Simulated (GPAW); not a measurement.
# Optical response of AlAs

Wanted: where AlAs starts to absorb, how strongly, and its refractive index.

Calculated with GPAW 26.7.0; DFT, LDA, plane-wave PAW (GPAW data sets), scalar-relativistic, RPA, optical limit.

### Step 1. Set-up

Symmetry: F-43m, No. 216, cubic system. Conventional cell: a = 5.661 Å, b = 5.661 Å, c = 5.661 Å, α = 90.00°, β = 90.00°, γ = 90.00°. Nearest to As lie 4 Al at 2.45 Å. Al has 4 As at 2.45 Å nearest. Farther neighbours are not listed.

### Step 2. Ground state

First the ground state: is it a metal or has it a gap?

This step: DFT, LDA, plane-wave PAW (GPAW data sets), scalar-relativistic, ground state (GPAW 26.7.0).

Contents of gs.py:

```python
from ase import Atoms
from ase.dft.bandgap import bandgap
from gpaw import GPAW, PW, FermiDirac

atoms = Atoms(['As', 'Al'],
              cell=[[0.000000000000, 2.830400000000, 2.830400000000],
                    [2.830400000000, 0.000000000000, 2.830400000000],
                    [2.830400000000, 2.830400000000, 0.000000000000]],
              scaled_positions=[[0.750000000000, 0.750000000000, 0.750000000000],
                                [0.000000000000, 0.000000000000, 0.000000000000]],
              pbc=[True, True, True])
atoms.calc = GPAW(mode=PW(500), xc='LDA', kpts={'size': (7, 7, 7), 'gamma': True},
                  occupations=FermiDirac(0.05), maxiter=150, txt='gs.txt')
print('energy (eV)', atoms.get_potential_energy())
print('Fermi level (eV)', atoms.calc.get_fermi_level())
print('valence electrons', atoms.calc.get_number_of_electrons())
print('gap (eV)', bandgap(atoms.calc, output=None)[0])
print('direct gap (eV)', bandgap(atoms.calc, direct=True, output=None)[0])
atoms.calc.write('gs.gpw')
```

Launch:

```
OMP_NUM_THREADS=1 python gs.py
```

Numbers of over 12 decimals in the logs are rounded to 6 here.

The program printed:

```text
__  _  _
 | _ |_)|_||  |
 |__||  | ||/\| - 26.7.0

Versions:
  Python: 3.12.14
  ASE:    3.29.0
  Numpy:  2.5.5
  Scipy:  1.18.1
  Libxc:  7.0.0

Input parameters:
  mode=PW(ecut=500.0),
  kpts=MonkhorstPack(size=(7, 7, 7), gamma=True),
  maxiter=150,
  occupations=Occupations(name='fermi-dirac', width=0.05, fixmagmom=False),
  xc=XC(name='LDA')

Diagonalizing LCAO Hamiltonian
Converting LCAO to pw mode

                    As

       Al

Atoms  # Å, Bohr magnetons
|   | symbol |        x |        y |        z |    initial magnetic moments |
| 0 |     As | 4.245600 | 4.245600 | 4.245600 | ( 0.0000,  0.0000,  0.0000) |
| 1 |     Al | 0.000000 | 0.000000 | 0.000000 | ( 0.0000,  0.0000,  0.0000) |

Unit cell  # Å
| periodic |        x |        y |        z |  lengths |    angles |
|      yes | 0.000000 | 2.830400 | 2.830400 | 4.002790 | 60.000000 |
|      yes | 2.830400 | 0.000000 | 2.830400 | 4.002790 | 60.000000 |
|      yes | 2.830400 | 2.830400 | 0.000000 | 4.002790 | 60.000000 |

Number of symmetries: 24
Symmetry operations  # r_c * U_cc + t_c -> r_c
|    | kind |            matrix            |
|  0 |  E   |  1, 0, 0,  0, 1, 0,  0, 0, 1 |
|  1 |  σ   |  1, 0, 0,  0, 0, 1,  0, 1, 0 |
|  2 |  σ   |  1, 0,-1,  0, 1,-1,  0, 0,-1 |
|  3 |  C3  |  1, 0,-1,  0, 0,-1,  0, 1,-1 |
|  4 |  C3  |  1,-1, 0,  0,-1, 1,  0,-1, 0 |
|  5 |  σ   |  1,-1, 0,  0,-1, 0,  0,-1, 1 |
|  6 |  σ   |  0, 1, 0,  1, 0, 0,  0, 0, 1 |
|  7 |  C3  |  0, 1, 0,  0, 0, 1,  1, 0, 0 |
|  8 |  C2  |  0, 1,-1,  1, 0,-1,  0, 0,-1 |
|  9 |  S4  |  0, 1,-1,  0, 0,-1,  1, 0,-1 |
| 10 |  C3  |  0, 0, 1,  1, 0, 0,  0, 1, 0 |
| 11 |  σ   |  0, 0, 1,  0, 1, 0,  1, 0, 0 |
| 12 |  S4  |  0, 0,-1,  1, 0,-1,  0, 1,-1 |
| 13 |  C3  |  0, 0,-1,  0, 1,-1,  1, 0,-1 |
| 14 |  S4  |  0,-1, 1,  1,-1, 0,  0,-1, 0 |
| 15 |  C2  |  0,-1, 1,  0,-1, 0,  1,-1, 0 |
| 16 |  C3  |  0,-1, 0,  1,-1, 0,  0,-1, 1 |
| 17 |  S4  |  0,-1, 0,  0,-1, 1,  1,-1, 0 |
| 18 |  S4  | -1, 1, 0, -1, 0, 1, -1, 0, 0 |
| 19 |  C3  | -1, 1, 0, -1, 0, 0, -1, 0, 1 |
| 20 |  C3  | -1, 0, 1, -1, 1, 0, -1, 0, 0 |
| 21 |  S4  | -1, 0, 1, -1, 0, 0, -1, 1, 0 |
| 22 |  σ   | -1, 0, 0, -1, 1, 0, -1, 0, 1 |
| 23 |  C2  | -1, 0, 0, -1, 0, 1, -1, 1, 0 |

BZ-sampling:
  Number of BZ points: 343
  Number of IBZ points: 20

  Monkhorst-Pack size: [7, 7, 7]
  Monkhorst-Pack shift: [0, 0, 0]

K-points  # in reciprocal-cell coordinates
|     |                                coordinates |     weight |
|   0 | (  0.00000000,   0.00000000,   0.00000000) | 0.00291545 |
|   1 | (  0.14285714,   0.14285714,   0.00000000) | 0.01749271 |
|   2 | (  0.14285714,   0.14285714,   0.14285714) | 0.02332362 |
|   3 | (  0.28571429,   0.14285714,   0.14285714) | 0.03498542 |
|   4 | (  0.28571429,   0.28571429,   0.00000000) | 0.01749271 |
|   5 | (  0.28571429,   0.28571429,   0.14285714) | 0.06997085 |
|   6 | (  0.28571429,   0.28571429,   0.28571429) | 0.02332362 |
|   7 | (  0.42857143,  -0.28571429,  -0.28571429) | 0.03498542 |
|   8 | (  0.42857143,   0.28571429,  -0.42857143) | 0.13994169 |
|   9 | (  0.42857143,   0.28571429,  -0.28571429) | 0.06997085 |
| ... |                                            |            |
|  19 | (  0.42857143,   0.42857143,   0.42857143) | 0.02332362 |

Plane wave coefficients: 1173
Cutoff: 500.0 eV

Spin-components: 1 (collinear spins)
Bands:           8
Projectors:      10
Spin-degeneracy: 2
Datatype:        complex128

Parallelization:
  kpt:    1
  domain: 1
  band:   1

Density:
  Valence electrons: 8.0
  Components: 1
  Grid points: [21 21 21]
  Charge: 0.0  # |e|

Potential:
  Grid points: [21 21 21]

species:
  As:
    name:    Arsenic
    id:
    Z:       33.0
    valence: 5
    core:    28
    charge:  0.0  # [|e|]
    compensation charges:
      type: gauss
      rc: 0.33  # [Å]
      lmax: 2
    cutoffs:
      filter: 1.87  # [Å]
      core: 2.96  # [Å]
    projectors
    | kind |    occ | energy [eV] | rcut [Å] |
    |   4s |  2.000 |     -14.691 |    1.058 |
    |   4p |  3.000 |      -5.342 |    1.058 |
    |    s |        |      12.520 |    1.058 |
    |    p |        |      21.869 |    1.058 |
    |    d |        |       0.000 |    1.058 |

    Using partial waves for As as LCAO basis

  Al:
    name:    Aluminium
    id:
    Z:       13.0
    valence: 3
    core:    10
    charge:  0.0  # [|e|]
    compensation charges:
      type: gauss
      rc: 0.34  # [Å]
      lmax: 2
    cutoffs:
      filter: 1.91  # [Å]
      core: 2.36  # [Å]
    projectors
    | kind |    occ | energy [eV] | rcut [Å] |
    |   3s |  2.000 |      -7.830 |    1.085 |
    |   3p |  1.000 |      -2.783 |    1.085 |
    |    s |        |      19.382 |    1.085 |
    |    p |        |      24.428 |    1.085 |
    |    d |        |       0.000 |    1.085 |

    Using partial waves for Al as LCAO basis

Reference energy: -67998.329131  # eV

eigensolver:
  PPCG
  Converge bands: occupied
  niter=2

density mixing:
  MSR1-Mixer
  Pratt-step length: 0.05
  Maximum mixing coefficient: 0.75
  Old densities: 10
  SVD Regularization: 0.005
  Good broyden scale: 1.0
  Trust region scale: 1.0
  Backstep threshold: 4.0
  History deletion threshold: 6.0
  Fourier metric: weight=20.0, sigma=0.015

occupation numbers:
  Fermi-Dirac:
    width: 0.0500  # eV

poisson solver:
  ecut: 4000.0  # eV

xc functional:
  name: None

convergence criteria:
- Maximum [total energy] change in last 3 cyles: 0.0005 eV / valence electron
- Maximum integral of absolute [dens]ity change: 0.0001 electrons / valence electron
- Maximum integral of absolute [eigenst]ate change: 4e-08 eV^2 / valence electron
maximum number of iterations: 150

SCF iterations
|iter     |      energy | eigst |  dens |
|iter:   1||  -10.710372 | -0.41 |       |
|iter:   2||  -10.676240 | -2.52 | -0.82 |
|iter:   3||  -10.503754 | -1.91 | -0.85 |
|iter:   4||  -10.500598 | -3.45 | -1.49 |
|iter:   5||  -10.500359c| -4.46 | -2.05 |
|iter:   6||  -10.500351c| -5.81 | -2.83 |
|iter:   7||  -10.500352c| -7.27 | -3.67 |
|iter:   8||  -10.500352c| -7.51c| -4.10c|

Converged in 8 steps
SCF loop duration: 3.364 s (0.420 s/step)
Energy contributions relative to reference atoms: (reference = -67998.329131)

Energy contributions:
  Kinetic:          19.569179
  Coulomb:         -17.488460
  Zero:             -0.008278
  External:          0.000000
  Xc:              -12.572792
  Entropy:          -0.000000
  Spinorbit:         0.000000
  ----------------------------
  Free energy:     -10.500352
  Extrapolated:    -10.500352

dipole moment: (-6.431264, -6.431264, -6.431264)  # |e|*Ang

Fermi level: 4.781
Eigenvalues  # (at kpt = [0.000, 0.000, 0.000])
| band index |      eig [eV] | occ [0-2] |
|          0 |        -7.838 |     2.000 |
|          1 |         4.068 |     2.000 |
|          2 |         4.068 |     2.000 |
|          3 |         4.068 |     2.000 |
|          4 |         5.937 |     0.000 |
|          5 |         8.329 |     0.000 |
|          6 |         8.329 |     0.000 |
|          7 |         8.329 |     0.000 |

Gap: 1.453 eV
Transition (v -> c):
  (s=0, k=0, n=3, [0.00, 0.00, 0.00]) -> (s=0, k=16, n=4, [0.43, 0.43, 0.00])
Direct/indirect transitions are different
Direct gap: 1.869 eV
Transition at: (s=0, k=0, n=3, [0.00, 0.00, 0.00])

--- standard output ---
energy (eV) -10.500352
Fermi level (eV) 4.780619
valence electrons 8.0
gap (eV) 1.453331
direct gap (eV) 1.868912
```

Elapsed: 4.7 s, on 1 thread of Arm Neoverse V1, shared host; peak memory 0.13 GiB.

Numbers from this step:

- energy: -10.50 eV
- Fermi energy: 4.781 eV
- gap on the k-mesh: 1.453 eV
- direct gap on the mesh: 1.869 eV
- electrons: 8

There is a gap, 1.45 eV on this mesh (points off the mesh can give less), so no carriers' term is needed.

### Step 3. Bands for the response

The response needs many more empty bands than the density does.

This step: DFT, LDA, plane-wave PAW (GPAW data sets), scalar-relativistic, bands at fixed density (GPAW 26.7.0).

Contents of nscf.py:

```python
from ase.dft.bandgap import bandgap
from gpaw import GPAW, FermiDirac

calc = GPAW('gs.gpw').fixed_density(kpts={'size': (11, 11, 11), 'gamma': True}, nbands=33, convergence={'bands': 27},
                                    occupations=FermiDirac(0.001), txt='nscf.txt')
print('gap (eV)', bandgap(calc, output=None)[0])
print('direct gap (eV)', bandgap(calc, direct=True, output=None)[0])
print('top band over the Fermi level (eV)', min(calc.get_eigenvalues(kpt=k)[26] for k in range(len(calc.get_ibz_k_points()))) - calc.get_fermi_level())
calc.write('full.gpw', mode='all')
```

Launch:

```
OMP_NUM_THREADS=1 python nscf.py
```

The program printed:

```text
Diagonalizing LCAO Hamiltonian
Converting LCAO to pw mode
convergence criteria:
- Maximum integral of absolute [eigenst]ate change: 4e-08 eV^2 / valence electron
maximum number of iterations: 150

SCF iterations
|iter     |      energy | eigst |  dens |
|iter:   1||             | +3.53 |       |
|iter:   2||             | +1.80 |       |
|iter:   3||             | -0.26 |       |
|iter:   4||             | -1.62 |       |
|iter:   5||             | -3.08 |       |
|iter:   6||             | -4.21 |       |
|iter:   7||             | -5.50 |       |
|iter:   8||             | -6.47 |       |
|iter:   9||             | -7.14 |       |
|iter:  10||             | -7.69c|       |
SCF steps: 10
  __  _  _
 | _ |_)|_||  |
 |__||  | ||/\| - 26.7.0

Versions:
  Python: 3.12.14
  ASE:    3.29.0
  Numpy:  2.5.5
  Scipy:  1.18.1
  Libxc:  7.0.0

Input parameters:
  mode=PW(ecut=500.0),
  convergence={'bands': 27},
  gpts=array([21, 21, 21]),
  kpts=MonkhorstPack(size=(11, 11, 11), gamma=True),
  maxiter=150,
  nbands=33,
  occupations=Occupations(name='fermi-dirac', width=0.001, fixmagmom=False),
  parallel={},
  xc=XC(name='LDA')

--- standard output ---
gap (eV) 1.387249
direct gap (eV) 1.868912
top band over the Fermi level (eV) 27.490525
```

It took 45 s on 1 thread; peak memory 0.18 GiB.

This step gave:

- gap on the k-mesh: 1.387 eV

### Step 4. Dielectric function, RPA

Local fields let the induced charge screen the field inside the cell, which as a rule lowers ε, most along directions where the density is uneven.

This step: DFT, LDA, plane-wave PAW (GPAW data sets), scalar-relativistic, RPA, optical limit (GPAW 26.7.0).

Contents of df.py:

```python
from gpaw.response.df import DielectricFunction

df = DielectricFunction('full.gpw', frequencies={'type': 'nonlinear', 'domega0': 0.03, 'omega2': 8},
                        ecut=50,
                        eta=0.15,
                        nbands=27,
                        txt='df.txt')
for direction in ['x']:
    df.get_dielectric_function(xc='RPA', direction=direction, filename=f'df_{direction}.csv')
```

Launch:

```
OMP_NUM_THREADS=1 python df.py
```

The program printed:

```text
Using integrator: PointIntegrator
NonLinearFrequencyDescriptor(from 0.000 to 47.611 eV, 459 points)
Nonperiodic BCs:  [False False False]
Using integrator: PointIntegrator
NonLinearFrequencyDescriptor(from 0.000 to 47.611 eV, 459 points)
Nonperiodic BCs:  [False False False]

Calculating chi0 body with:
    Ground state adapter containing:
    Number of spins: 1
    Number of kpoints: 1331
    Number of irreducible kpoints: 56
    Number of completely occupied states: 4
    Number of partially occupied states: 4

    Linear response parametrization:
    q_c: [0.0, 0.0, 0.0]
    Number of frequency points: 459
    Planewave cutoff: 50.0
    Number of bands: 27
    Number of planewaves: 27
    Broadening (eta): 0.15

Integrating chi0 body.

Symmetries of q_c:
    Direct symmetries (Uq -> q): 24
    Indirect symmetries (TUq -> q): 24
In total 48 allowed symmetries.

56 groups of equivalent kpoints. 95.792637% reduction.

Integral kind: spectral function

Calculating chi0 optical extensions with:
    Ground state adapter containing:
    Number of spins: 1
    Number of kpoints: 1331
    Number of irreducible kpoints: 56
    Number of completely occupied states: 4
    Number of partially occupied states: 4

    Linear response parametrization:
    Number of frequency points: 459
    Planewave cutoff: 50.0
    Number of bands: 27
    Number of planewaves: 27
    Broadening (eta): 0.15
Integrating chi0 head and wings.

Symmetries of q_c:
    Direct symmetries (Uq -> q): 24
    Indirect symmetries (TUq -> q): 24
In total 48 allowed symmetries.

56 groups of equivalent kpoints. 95.792637% reduction.

Integral kind: spectral function wings
```

It took 5.5 s on 1 thread; peak memory 0.21 GiB.

Read-outs, printed or worked out from the files:

| Quantity | Value |
| --- | --- |
| electronic dielectric constant ε∞, mean over x, y and z (by symmetry where fewer were run) | 9.232 |
| main peak of Im epsilon, first axis | 4.172 eV |

Some rows of df_x.csv (energy; Re and Im without local fields; Re and Im with them):

```text
0.000000, 10.304898, -0.000000, 9.232363, -0.000000
0.429336, 10.411603, 0.076405, 9.326330, 0.067337
0.878195, 10.775945, 0.174961, 9.647924, 0.154836
1.347938, 11.547979, 0.350839, 10.334347, 0.314835
1.840057, 12.830200, 1.249957, 11.454760, 1.192409
2.356191, 15.588623, 1.921425, 13.869504, 1.754803
2.898142, 17.141932, 8.795664, 15.044020, 8.039275
3.467895, 16.907917, 13.336794, 14.118531, 11.485989
4.067647, 10.688157, 27.068463, 10.459967, 21.391801
4.699832, -0.364215, 15.859060, 0.203624, 13.042982
5.367152, -5.820405, 13.556887, -3.789499, 11.835706
6.072622, -4.193160, 7.055905, -3.189080, 5.878589
6.819608, -3.815177, 5.147055, -2.644004, 4.637087
7.611886, -3.478093, 3.551628, -2.524187, 3.318361
8.453705, -2.584640, 2.101452, -2.016335, 2.075192
9.349861, -2.260833, 1.323727, -1.945095, 1.560430
10.305790, -1.738352, 0.858987, -1.554417, 1.098067
11.327680, -1.251523, 0.581118, -1.177044, 0.784248
12.422601, -0.741769, 0.395375, -0.676846, 0.474376
13.598673, -0.329706, 0.348781, -0.246950, 0.339322
```

Values under the direct gap are tails of Lorentzian lines. Im ε, E ∥ x against photon energy; read off at these points:

| photon energy (eV) | Im ε, E ∥ x |
| --- | --- |
| 0.00 | 0 |
| 0.50 | 0.0794 |
| 1.00 | 0.186 |
| 1.50 | 0.419 |
| 2.00 | 1.09 |
| 2.50 | 3.13 |
| 3.00 | 8.33 |
| 3.50 | 11.5 |
| 4.00 | 19.2 |
| 4.16 | 23.4 |
| 4.50 | 14.1 |
| 5.00 | 13.6 |
| 5.50 | 10.6 |
| 6.00 | 5.81 |
| 6.50 | 5.01 |
| 7.00 | 4.78 |
| 7.50 | 3.31 |
| 8.00 | 2.83 |
| 8.50 | 2.09 |
| 9.00 | 2.15 |
| 9.50 | 1.42 |
| 10.00 | 1.69 |
| 10.50 | 1.08 |
| 11.00 | 0.995 |
| 11.50 | 0.618 |
| 12.00 | 0.630 |
| 12.50 | 0.450 |
| 13.00 | 0.423 |
| 13.50 | 0.334 |

Table of Re ε, E ∥ x by photon energy:

| photon energy (eV) | Re ε, E ∥ x |
| --- | --- |
| 0.0 | 9.23 |
| 0.5 | 9.36 |
| 1.0 | 9.78 |
| 1.5 | 10.7 |
| 2.0 | 11.6 |
| 2.5 | 14.8 |
| 3.0 | 13.5 |
| 3.5 | 14.0 |
| 4.0 | 11.8 |
| 4.5 | -2.12 |
| 5.0 | -2.35 |
| 5.5 | -5.80 |
| 6.0 | -3.56 |
| 6.5 | -3.80 |
| 7.0 | -3.08 |
| 7.5 | -2.75 |
| 8.0 | -3.00 |
| 8.5 | -1.98 |
| 9.0 | -1.81 |
| 9.5 | -1.63 |
| 10.0 | -1.65 |
| 10.5 | -1.36 |
| 11.0 | -1.09 |
| 11.5 | -1.01 |
| 12.0 | -0.790 |
| 12.5 | -0.626 |
| 13.0 | -0.479 |
| 13.5 | -0.289 |

The reflectivity at normal incidence, E ∥ x has structure finer than the step of the table below, so its rows give means over 0.5 eV, whole bins alone (the curve runs from 0 to 14.0 eV). Peaks (eV: height): 4.33: 54.9, 5.61: 59.0, 8.09: 55.8, 9.35: 53.9, 10.31: 55.3, 11.48: 57.9, 12.42: 53.9.

The reflectivity at normal incidence, E ∥ x by photon energy; means over each step:

| photon energy (eV) | reflectivity at normal incidence, E ∥ x (%) |
| --- | --- |
| 0.5 | 25.8 |
| 1.0 | 26.6 |
| 1.5 | 28.3 |
| 2.0 | 30.3 |
| 2.5 | 34.8 |
| 3.0 | 37.5 |
| 3.5 | 41.3 |
| 4.0 | 48.7 |
| 4.5 | 50.9 |
| 5.0 | 50.2 |
| 5.5 | 55.8 |
| 6.0 | 51.4 |
| 6.5 | 51.0 |
| 7.0 | 49.4 |
| 7.5 | 49.9 |
| 8.0 | 53.5 |
| 8.5 | 49.5 |
| 9.0 | 47.3 |
| 9.5 | 49.7 |
| 10.0 | 48.2 |
| 10.5 | 53.2 |
| 11.0 | 49.4 |
| 11.5 | 55.0 |
| 12.0 | 50.2 |
| 12.5 | 51.8 |
| 13.0 | 48.6 |
| 13.5 | 43.7 |

The refractive index n and extinction k by photon energy:

| photon energy (eV) | n | k |
| --- | --- | --- |
| 0.0 | 3.04 | 0 |
| 0.5 | 3.06 | 0.0130 |
| 1.0 | 3.13 | 0.0297 |
| 1.5 | 3.27 | 0.0641 |
| 2.0 | 3.41 | 0.159 |
| 2.5 | 3.87 | 0.405 |
| 3.0 | 3.83 | 1.09 |
| 3.5 | 4.01 | 1.44 |
| 4.0 | 4.14 | 2.31 |
| 4.5 | 2.46 | 2.86 |
| 5.0 | 2.39 | 2.84 |
| 5.5 | 1.77 | 2.99 |
| 6.0 | 1.28 | 2.28 |
| 6.5 | 1.11 | 2.25 |
| 7.0 | 1.14 | 2.09 |
| 7.5 | 0.882 | 1.88 |
| 8.0 | 0.750 | 1.89 |
| 8.5 | 0.670 | 1.56 |
| 9.0 | 0.707 | 1.52 |
| 9.5 | 0.516 | 1.38 |
| 10.0 | 0.596 | 1.42 |
| 10.5 | 0.433 | 1.24 |
| 11.0 | 0.439 | 1.13 |
| 11.5 | 0.296 | 1.05 |
| 12.0 | 0.332 | 0.949 |
| 12.5 | 0.269 | 0.836 |
| 13.0 | 0.283 | 0.748 |
| 13.5 | 0.276 | 0.604 |

Values under the direct gap are tails of Lorentzian lines. The loss function −Im 1/ε at q → 0, E ∥ x by energy loss; read off at these points:

| energy loss (eV) | loss function −Im 1/ε at q → 0, E ∥ x |
| --- | --- |
| 0.0 | 0 |
| 0.5 | 9.1e-4 |
| 1.0 | 0.00194 |
| 1.5 | 0.00367 |
| 2.0 | 0.00803 |
| 2.5 | 0.0137 |
| 3.0 | 0.0332 |
| 3.5 | 0.0351 |
| 4.0 | 0.0378 |
| 4.5 | 0.0694 |
| 5.0 | 0.0716 |
| 5.5 | 0.0725 |
| 6.0 | 0.125 |
| 6.5 | 0.127 |
| 7.0 | 0.148 |
| 7.5 | 0.179 |
| 8.0 | 0.166 |
| 8.5 | 0.252 |
| 9.0 | 0.272 |
| 9.5 | 0.305 |
| 10.0 | 0.302 |
| 10.5 | 0.357 |
| 11.0 | 0.455 |
| 11.5 | 0.445 |
| 12.0 | 0.617 |
| 12.5 | 0.758 |
| 13.0 | 1.04 |
| 13.5 | 1.71 |

At chosen wavelengths:

| wavelength (nm) | n | k | R (%) | 1/α |
| --- | --- | --- | --- | --- |
| 1550 | 3.09 | 0.022 | 26.2 | 5.6 µm |
| 1064 | 3.16 | 0.037 | 27.0 | 2.3 µm |
| 405 | 3.76 | 1.052 | 36.7 | 31 nm |
| 365 | 4.10 | 1.336 | 41.0 | 22 nm |
| 308 | 4.15 | 2.401 | 48.6 | 10 nm |
| 248 | 2.39 | 2.839 | 51.1 | 7.0 nm |
| 193 | 1.21 | 2.317 | 52.9 | 6.6 nm |

Below the direct gap, k and the depth come from the tails of the Lorentzian lines, not from transitions.

Rows near the edge hang on the gap, which this functional as a rule makes too small, and phonon-assisted absorption is left out.

### Step 5. Summary of results

```json
{
  "electronic dielectric constant ε∞, mean over x, y and z (by symmetry where fewer were run) (RPA)": "9.23",
  "main peak of Im epsilon, first axis": "4.17 eV"
}
```

In words: At this level (LDA, RPA) AlAs has ε∞ = 9.23 and n = 3.09 at 1550 nm, and Im ε peaks at 4.2 eV. On the mesh the gap is 1.39 eV and the least direct gap 1.87 eV, so on this mesh the band edges lie at different points. Local fields change the static value along x from 10.30 to 9.23 (-10 %). Distinct maxima of Im ε, read by a parabola through the highest points, lie at 2.97 eV (8.4), 4.17 eV (24) and 4.89 eV (14). Excitons and phonon-assisted transitions are missing; LDA gaps are as a rule too small, which pulls the onset down and ε∞ up. The sum runs over mesh points, so small or evenly spaced maxima can still be ripples of the mesh.

[Machine, clock and banner lines and Python warnings are left out of the logs.]

[Logs are printed without paths, hosts, clocks, repeated set-up lines and the standing remarks that a program may print on its own settings, such as how far it seeks lower states.]

[Hosts, paths, dates, database ids (printed as entryN), source tags and the programs' standing remarks are cut or masked in the printed files.]
